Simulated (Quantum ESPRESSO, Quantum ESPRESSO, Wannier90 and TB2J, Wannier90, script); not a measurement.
**V3Au: a test of exchange couplings that could not be completed**

Aim: exchange couplings of V3Au from a Wannier model, and a test of them on the energies of other orders.

Calculated with Quantum ESPRESSO, Wannier90 and TB2J; PBE, plane waves, collinear spins.

## Step 1: The starting structure

It takes space group Pm-3m (No. 221, cubic). Conventional cell: a = 3.964 Å, b = 3.964 Å, c = 3.964 Å, α = 90.00°, β = 90.00°, γ = 90.00°. V has 4 Au at 2.80 Å and 8 V at 2.80 Å nearest. Nearest to Au lie 12 V at 2.80 Å. Farther neighbours are not listed.

The cell is taken from the Crystallography Open Database. 

## Step 2: The magnetic state

Isotropic couplings come from the two spin channels of a collinear state, so this run has no spin–orbit coupling. It also sets the energy scale for the windows.

Starting order: parallel moments.

Input file scf.in:

```
&control
  calculation = 'scf', prefix = 'w', outdir = './tmp', pseudo_dir = './pseudo'
/
&system
  ibrav = 0, nat = 4, ntyp = 2
  ecutwfc = 71
  occupations = 'smearing', smearing = 'fd', degauss = 0.003675
  nbnd = 55
  nspin = 2
  starting_magnetization(1) = 0.173
/
&electrons
  conv_thr = 1e-09, mixing_beta = 0.4, mixing_mode = 'plain', electron_maxstep = 100
/
CELL_PARAMETERS angstrom
 3.96400000 0.00000000 0.00000000
 0.00000000 3.96400000 0.00000000
 0.00000000 0.00000000 3.96400000
ATOMIC_SPECIES
 V 1.0 V.upf
 Au 1.0 Au.upf
ATOMIC_POSITIONS crystal
 V 0.00000000 0.50000000 0.50000000
 V 0.50000000 0.00000000 0.50000000
 V 0.50000000 0.50000000 0.00000000
 Au 0.00000000 0.00000000 0.00000000
K_POINTS automatic
 5 5 5 0 0 0
```

Started as:

```
> OMP_NUM_THREADS=1 mpirun -n 4 pw.x -nk 4 -in scf.in > scf.out
```

Log:

```text
[excerpt: banner, timings and solver notes left out]
Program PWSCF v.7.5 starts
     bravais-lattice index     =            0
     lattice parameter (alat)  =       7.4909  a.u.
     unit-cell volume          =     420.3369 (a.u.)^3
     number of atoms/cell      =            4
     number of atomic types    =            2
     number of electrons       =        58.00
     number of Kohn-Sham states=           55
     kinetic-energy cutoff     =      71.0000  Ry
     charge density cutoff     =     284.0000  Ry
     scf convergence threshold =      1.0E-09
     mixing beta               =       0.4000
     number of iterations used =            8  plain     mixing
     Exchange-correlation= PBE
                           (   1   4   3   4   0   0   0)
     celldm(1)=   7.490874  celldm(2)=   0.000000  celldm(3)=   0.000000
     celldm(4)=   0.000000  celldm(5)=   0.000000  celldm(6)=   0.000000
     crystal axes: (cart. coord. in units of alat)
               a(1) = (   1.000000   0.000000   0.000000 )
               a(2) = (   0.000000   1.000000   0.000000 )
               a(3) = (   0.000000   0.000000   1.000000 )
     reciprocal axes: (cart. coord. in units 2 pi/alat)
               b(1) = (  1.000000  0.000000  0.000000 )
               b(2) = (  0.000000  1.000000  0.000000 )
               b(3) = (  0.000000  0.000000  1.000000 )
     PseudoPot. # 1 for V  read from file:
     ./pseudo/V.upf
     Pseudo is Norm-conserving + core correction, Zval = 13.0
     Generated using ONCVPSP code by D. R. Hamann
     PseudoPot. # 2 for Au read from file:
     ./pseudo/Au.upf
     Pseudo is Norm-conserving + core correction, Zval = 19.0
     Generated using ONCVPSP code by D. R. Hamann
     atomic species   valence    mass     pseudopotential
     V                13.00     1.00000     V ( 1.00)
     Au               19.00     1.00000     Au( 1.00)
     Starting magnetic structure
     atomic species   magnetization
     V               0.173
     Au              0.000
     48 Sym. Ops., with inversion, found
   Cartesian axes
     site n.     atom                  positions (alat units)
         1        V      tau(   1) = (   0.0000000   0.5000000   0.5000000  )
         2        V      tau(   2) = (   0.5000000   0.0000000   0.5000000  )
         3        V      tau(   3) = (   0.5000000   0.5000000   0.0000000  )
[... cut ...]
    15.1526  15.8745  15.9365  16.4982  16.7331  16.9147  17.0383  17.9992
    18.1768  18.3832  18.4773  18.7535  18.9618  19.4187  21.7782  21.8056
    23.2825  24.6307  27.4683  28.9154  29.4030  29.5690  30.4043  30.7103
    32.0736  32.7780  33.5474  35.1892  35.5369  36.4992  36.5138
          k = 0.2000 0.4000 0.4000 (  4248 PWs)   bands (ev):
   -89.8339 -47.2875 -47.2705 -47.2633 -41.1240 -41.1239 -41.1232 -21.3051
   -21.2793 -21.2296 -21.2116 -21.0659 -21.0500 -20.9915 -20.9549 -20.8955
    11.0302  11.1905  11.3374  11.6013  12.0511  12.1256  14.1120  14.7186
    15.4745  15.8350  16.0644  16.3085  16.3197  16.8988  17.0195  17.5386
    18.2251  18.3617  18.4586  18.8926  19.1642  19.4106  20.3273  20.9959
    23.2940  25.3114  25.8882  27.3876  29.9296  31.2951  31.3433  32.2943
    33.0205  33.1154  34.2740  34.3416  35.4511  36.4431  36.6190
          k = 0.4000 0.4000 0.4000 (  4260 PWs)   bands (ev):
   -89.8339 -47.2800 -47.2703 -47.2703 -41.1244 -41.1244 -41.1241 -21.3512
   -21.2853 -21.2847 -21.2847 -20.9954 -20.9954 -20.9878 -20.8992 -20.8992
    10.9611  11.0137  11.0137  11.7942  12.0740  12.0740  14.8763  15.6085
    15.6085  16.0997  16.2815  16.2815  16.6826  16.8923  16.8923  17.1096
    18.5441  18.5441  18.6730  18.6730  19.2591  19.5319  19.7860  19.7860
    22.1446  24.5512  24.5512  25.5250  32.0115  32.0115  32.2813  32.4090
    34.7062  34.9194  35.3429  35.3429  35.4403  35.4403  37.0716
     the Fermi energy is    16.5697 ev
!    total energy              =    -739.22426172 Ry
     estimated scf accuracy    <          4.5E-10 Ry
     smearing contrib. (-TS)   =      -0.00367601 Ry
     internal energy E=F+TS    =    -739.22058571 Ry
     The total energy is F=E-TS. E is the sum of the following terms:
     one-electron contribution =    -243.25941776 Ry
     hartree contribution      =     147.40582147 Ry
     xc contribution           =    -120.49772640 Ry
     ewald contribution        =    -522.86926302 Ry
     total magnetization       =     1.77 Bohr mag/cell
     absolute magnetization    =     1.79 Bohr mag/cell
     convergence has been achieved in  17 iterations
     XML data file, charge density, pseudopotentials, collected wavefunctions
     Called by init_run:
     Called by electrons:
     Called by c_bands:
     Called by *egterg:
     Called by h_psi:
                                        0.00s GPU  (     267 calls)
     General routines
     Parallel routines
=------------------------------------------------------------------------------=
   JOB DONE.
=------------------------------------------------------------------------------=
=------------------------------------------------------------------------------=
   JOB DONE.
=------------------------------------------------------------------------------=
```

The job ended after 30 s (4 MPI ranks of Arm Neoverse V2, shared host; 2 min of CPU time).

Numbers from this step:

* Fermi energy: 16.57 eV
* magnetization: 1.77 μB
* absolute magnetization: 1.79 μB

Spin moment in the sphere by atom:

| atom | spin moment in the sphere (μB) |
| --- | --- |
| V1 | 0.515 |
| V2 | 0.515 |
| V3 | 0.515 |
| Au4 | 0.037 |

The largest moment ends at 0.51 μB, far under the largest typed one.

## Step 3: States on the Wannier mesh

This interface needs every point of a uniform mesh, without symmetry, and many empty states for the outer window.

Input file nscf.in:

```
&control
  calculation = 'nscf', prefix = 'w', outdir = './tmp', pseudo_dir = './pseudo', verbosity = 'low'
/
&system
  ibrav = 0, nat = 4, ntyp = 2
  ecutwfc = 71
  occupations = 'smearing', smearing = 'fd', degauss = 0.003675
  nbnd = 90
  nspin = 2
  starting_magnetization(1) = 0.173
  nosym = .true., noinv = .true.
/
&electrons
  conv_thr = 1e-09, mixing_beta = 0.4, mixing_mode = 'plain', electron_maxstep = 100, diago_full_acc = .true.
/
CELL_PARAMETERS angstrom
 3.96400000 0.00000000 0.00000000
 0.00000000 3.96400000 0.00000000
 0.00000000 0.00000000 3.96400000
ATOMIC_SPECIES
 V 1.0 V.upf
 Au 1.0 Au.upf
ATOMIC_POSITIONS crystal
 V 0.00000000 0.50000000 0.50000000
 V 0.50000000 0.00000000 0.50000000
 V 0.50000000 0.50000000 0.00000000
 Au 0.00000000 0.00000000 0.00000000
K_POINTS crystal
64
 0.0000000000 0.0000000000 0.0000000000 0.01562500
 0.0000000000 0.0000000000 0.2500000000 0.01562500
 0.0000000000 0.0000000000 0.5000000000 0.01562500
 ... (the rest of the uniform mesh)
```

Started as:

```
> OMP_NUM_THREADS=1 mpirun -n 4 pw.x -nk 4 -in nscf.in > nscf.out
```

Log:

```text
[excerpt: banner, timings and solver notes left out]
[banner, memory and clock lines left out]
     bravais-lattice index     =            0
     lattice parameter (alat)  =       7.4909  a.u.
     unit-cell volume          =     420.3369 (a.u.)^3
     number of atoms/cell      =            4
     number of atomic types    =            2
     number of electrons       =        58.00
     number of Kohn-Sham states=           90
     kinetic-energy cutoff     =      71.0000  Ry
     charge density cutoff     =     284.0000  Ry
[...]
new r_m :   0.2917 (alat units)  2.1849 (a.u.) for type    2
     The potential is recalculated from file :
     ./tmp/w.save/charge-density
     Starting wfcs are   40 randomized atomic wfcs +   50 random wfcs
     Band Structure Calculation
     End of band structure calculation
     Number of k-points >= 100: set verbosity='high' to print the bands.
     the Fermi energy is    16.5568 ev
     (compare with:    16.5697 eV, computed in scf)
     XML data file, pseudopotentials, collected wavefunctions
                                        0.00s GPU  (    1202 calls)
                                        0.00s GPU  (    1202 calls)
```

Elapsed: 2.5 min, on 4 MPI ranks.

## Step 4: The interface to Wannier90, spin up

Overlaps and projections are written for Wannier90; the same call with spin_component = 'down' serves the other channel.

Input file pw2wan.in:

```
&inputpp
  outdir = './tmp', prefix = 'w', seedname = 'w_up'
  write_mmn = .true., write_amn = .true., spin_component = 'up'
/
```

Started as:

```
> OMP_NUM_THREADS=1 mpirun -n 4 pw2wannier90.x -in pw2wan.in > pw2wannier90_up.out
```

Log:

```text
[excerpt: banner, timings and solver notes left out]
[banner, memory and clock lines left out]
     Reading nscf_save data
     ./tmp/w.save/
     IMPORTANT: XC functional enforced from input :
     Exchange-correlation= PBE
                           (   1   4   3   4   0   0   0)
     Any further DFT definition will be discarded
     Please, verify this is what you really want
     Reading collected, re-writing distributed wavefunctions
      Spin CASE ( up )
  Wannier mode is: standalone
  -----------------
  *** Reading nnkp
  -----------------
[...]
[... cut ...]
    0.000000    0.000000    0.000000  2  4  1    1.000000
    0.000000    0.000000    0.000000  2  5  1    1.000000
  Reading data about k-point neighbours
  All neighbours are found
  Opening pp-files
  *** Compute  A projections
  Number of local k points =      128
  AMN calculated
  ---------------
  *** Compute  M
  ---------------
  Number of local k points =      128
  MMN calculated
  *** Orbital terms are not computed
  *** SHC terms are not computed
  ----------------
  *** Write bands
  ----------------
  *** Plot info is not printed
  *** Parity info is not printed
  ------------
  *** Stop pp
  ------------
     Internal routines:
     Internal routines:
```

It took 28 s on 4 MPI ranks; 1.9 min of CPU time.

## Step 5: Another try

This run tests a mistake that is easy to make.

Input file w_up.win:

```
num_wann = 36
num_bands = 74
exclude_bands = 1-16
dis_win_max = 59.9
dis_froz_max = 37.45
dis_num_iter = 200
dis_conv_tol = 1e-7
dis_mix_ratio = 0.8
num_iter = 0
conv_tol = 1e-6
conv_window = 4
num_print_cycles = 50
guiding_centres = true
write_hr = true
write_xyz = true
begin projections
f=0.000000,0.500000,0.500000:s;p;d
f=0.500000,0.000000,0.500000:s;p;d
f=0.500000,0.500000,0.000000:s;p;d
f=0.000000,0.000000,0.000000:s;p;d
end projections
begin unit_cell_cart
ang
 3.96400000 0.00000000 0.00000000
 0.00000000 3.96400000 0.00000000
 0.00000000 0.00000000 3.96400000
end unit_cell_cart
begin atoms_frac
V 0.00000000 0.50000000 0.50000000
V 0.50000000 0.00000000 0.50000000
V 0.50000000 0.50000000 0.00000000
Au 0.00000000 0.00000000 0.00000000
end atoms_frac
mp_grid = 4 4 4
begin kpoints
 0.0000000000 0.0000000000 0.0000000000
 0.0000000000 0.0000000000 0.2500000000
 0.0000000000 0.0000000000 0.5000000000
 ... (the rest of the uniform mesh)
end kpoints
```

Started as:

```
> OMP_NUM_THREADS=1 wannier90.x w_up > wannier90_bad.out
```

Log:

```text
[excerpt: banners, tables of k-points and intermediate centres left out]
                                    SYSTEM
                                    ------
                              Lattice Vectors (Ang)
                    a_1     3.964000   0.000000   0.000000
                    a_2     0.000000   3.964000   0.000000
                    a_3     0.000000   0.000000   3.964000
                   Unit Cell Volume:      62.28751  (Ang^3)
                        Reciprocal-Space Vectors (Ang^-1)
                    b_1     1.585062   0.000000   0.000000
[...]
18.78030   19.17100   19.17100   19.17100   24.57115   26.81569   26.81569   28.32329   28.32329   28.32329
  28.51175   28.51175   28.51175   32.76932   34.24303   34.95901   34.95901   34.95901   37.14097   37.14097
  37.26239   37.26239   37.26239   41.90532   43.00209   43.00209   43.00209   47.62098   47.62098   47.62098
  49.55896   49.55896   49.55896   51.84005   51.84005   52.12359   52.12359   52.12359   54.77595   54.77595
  54.77595   55.26959   55.29106   55.29106   55.29106   55.90151   55.90151   55.90151   56.24942   56.24942
  56.24942   59.15242   59.15242
 Exiting.......
 dis_windows: More states in the frozen window than target WFs
 (rank: 0)
```

The run ended with an error.

The program's message: “dis_windows: More states in the frozen window than target WFs”

The fault put into the input: more frozen states than functions.

Every frozen state needs a function of its own, and at some k-point this window holds more states than there are functions. The top of the frozen window has to come down.

## Step 6: Wannier90, spin up

The subspace is chosen for smoothness across the zone with the frozen states kept; with no localisation steps the functions are the projections of the trial orbitals on that subspace.

w_up.win, as its differences from that of step 5:

```diff
@@ -4,3 +4,3 @@
 dis_win_max = 59.9
-dis_froz_max = 37.45
+dis_froz_max = 19.57
 dis_num_iter = 200
```

Started as:

```
> OMP_NUM_THREADS=1 mpirun -n 4 wannier90.x w_up > wannier90_up.out
```

Log:

```text
[excerpt: banners, tables of k-points and intermediate centres left out]
                                    SYSTEM
                                    ------
                              Lattice Vectors (Ang)
                    a_1     3.964000   0.000000   0.000000
                    a_2     0.000000   3.964000   0.000000
                    a_3     0.000000   0.000000   3.964000
                   Unit Cell Volume:      62.28751  (Ang^3)
                        Reciprocal-Space Vectors (Ang^-1)
                    b_1     1.585062   0.000000   0.000000
[...]
 All done: wannier90 exiting
```

Hardware: 4 MPI ranks.

This step gave:

```
gauge-invariant spread : 25.85 Å²
diagonal spread        : 0 Å²
off-diagonal spread    : 19.00 Å²
total spread           : 44.86 Å²
```

Interpolated by postw90 (geninterp) along a path through the zone, the model misses the run's bands near the Fermi energy by 3.9 meV r.m.s. (19 meV at most).

## Step 7: Wannier90, spin down

w_dn.win is the same file as w_up.win; the overlaps are those of the other spin channel.

Started as:

```
> OMP_NUM_THREADS=1 mpirun -n 4 wannier90.x w_dn > wannier90_dn.out
```

Log:

```text
[excerpt: banners, tables of k-points and intermediate centres left out]
                                    SYSTEM
                                    ------
                              Lattice Vectors (Ang)
                    a_1     3.964000   0.000000   0.000000
                    a_2     0.000000   3.964000   0.000000
                    a_3     0.000000   0.000000   3.964000
                   Unit Cell Volume:      62.28751  (Ang^3)
                        Reciprocal-Space Vectors (Ang^-1)
                    b_1     1.585062   0.000000   0.000000
[...]
 All done: wannier90 exiting
```

Read from the output:

- gauge-invariant spread: 26.01 Å²
- diagonal spread: 0 Å²
- off-diagonal spread: 19.17 Å²
- total spread: 45.18 Å²

Interpolated by postw90 (geninterp) along a path through the zone, the model misses the run's bands near the Fermi energy by 4.2 meV r.m.s. (24 meV at most).

[end of part 1 of 2]

[Logs and program files are shortened in this print: banners, set-up blocks, solver, clock and traceback lines can be left out without a mark of their own.]

[Logs are printed without paths, hosts, clocks, repeated set-up lines and the standing remarks that a program may print on its own settings, such as how far it seeks lower states.]

[Hosts, paths, dates, database ids (printed as entryN), source tags and the programs' standing remarks are cut or masked in the printed files.]

[Where a cell is said to come from a database of computed structures, the database is the Materials Project.]

[Lattice constants of own cells that a recipe calls measured were typed without a cited source.]
